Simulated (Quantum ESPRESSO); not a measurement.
# KMgF3: pressure against volume, fitted and tested on a withheld row

System: KMgF3, 1 K, 1 Mg and 3 F in the cell, space group Pm-3m. From the study “KMgF3 (Pm-3m): phonon frequency against volume, with a fit”.

Method: DFT LDA, scalar-relativistic, plane waves, GBRV ultrasoft pseudopotentials (Quantum ESPRESSO 7.5). Settings shared by all rows: cutoff 55 Ry, 8×8×8 k-mesh, fixed occupations, SCF threshold 1.00e-12 Ry. Runs of the series that gave no result are left out: vol0.94-ph (timeout) and vol0.97-ph (timeout).

Each row is one run; the cell is scaled evenly and the fractional positions agree within 0.0002.

Computed values, one withheld (times on 4 MPI ranks of Intel Xeon Platinum 8259CL at 2.50GHz (Skylake/Cascade Lake), shared host):

```tsv
volume (Å³/atom)	pressure (GPa)	time
11.222	6.24	19 s
11.58	2.89	19 s
11.938	0.06	19 s
12.297	?	20 s
12.655	-4.37	19 s
```

**Question.** Choose a law, fit it, and give the withheld pressure (volume = 12.297 Å³/atom).

**Law.** The bulk modulus is B = −dP/d ln V, and it changes with volume, so the pressure is fitted as a parabola in u = ln(V/11.938). In symbols, P = c0 + c1 u + c2 u², with pressure in GPa.

**Fit.** Least squares on 4 rows gives c0 = 0.050472, c1 = -87.5248 and c2 = 201.7.

```tsv
volume (Å³/atom)	u	computed	fit	computed − fit
11.222	-0.06185	6.24	6.236	0.004
11.58	-0.030447	2.89	2.902	-0.012
11.938	0	0.06	0.050	0.010
12.655	0.058326	-4.37	-4.368	-0.002
```

At V = 11.938, where u = 0, the slope gives B = −dP/d ln V = 87.5 GPa. The fit crosses zero pressure at u = 5.8e-4, V = 11.94 Å³/atom.

**Prediction.** At volume = 12.297 Å³/atom, u = 0.029629, so the law predicts -2.366 GPa. The computed value is -2.34 GPa, 0.026 above the prediction (1.1 % of it). The row lies between fitted rows, so this is an interpolation.

[Host names and launcher messages were left out of these logs when they were recorded.]

[Logs are printed without paths, hosts, clocks, repeated set-up lines and the standing remarks that a program may print on its own settings, such as how far it seeks lower states.]

[Hosts, paths, dates, database ids (printed as entryN), source tags and the programs' standing remarks are cut or masked in the printed files.]
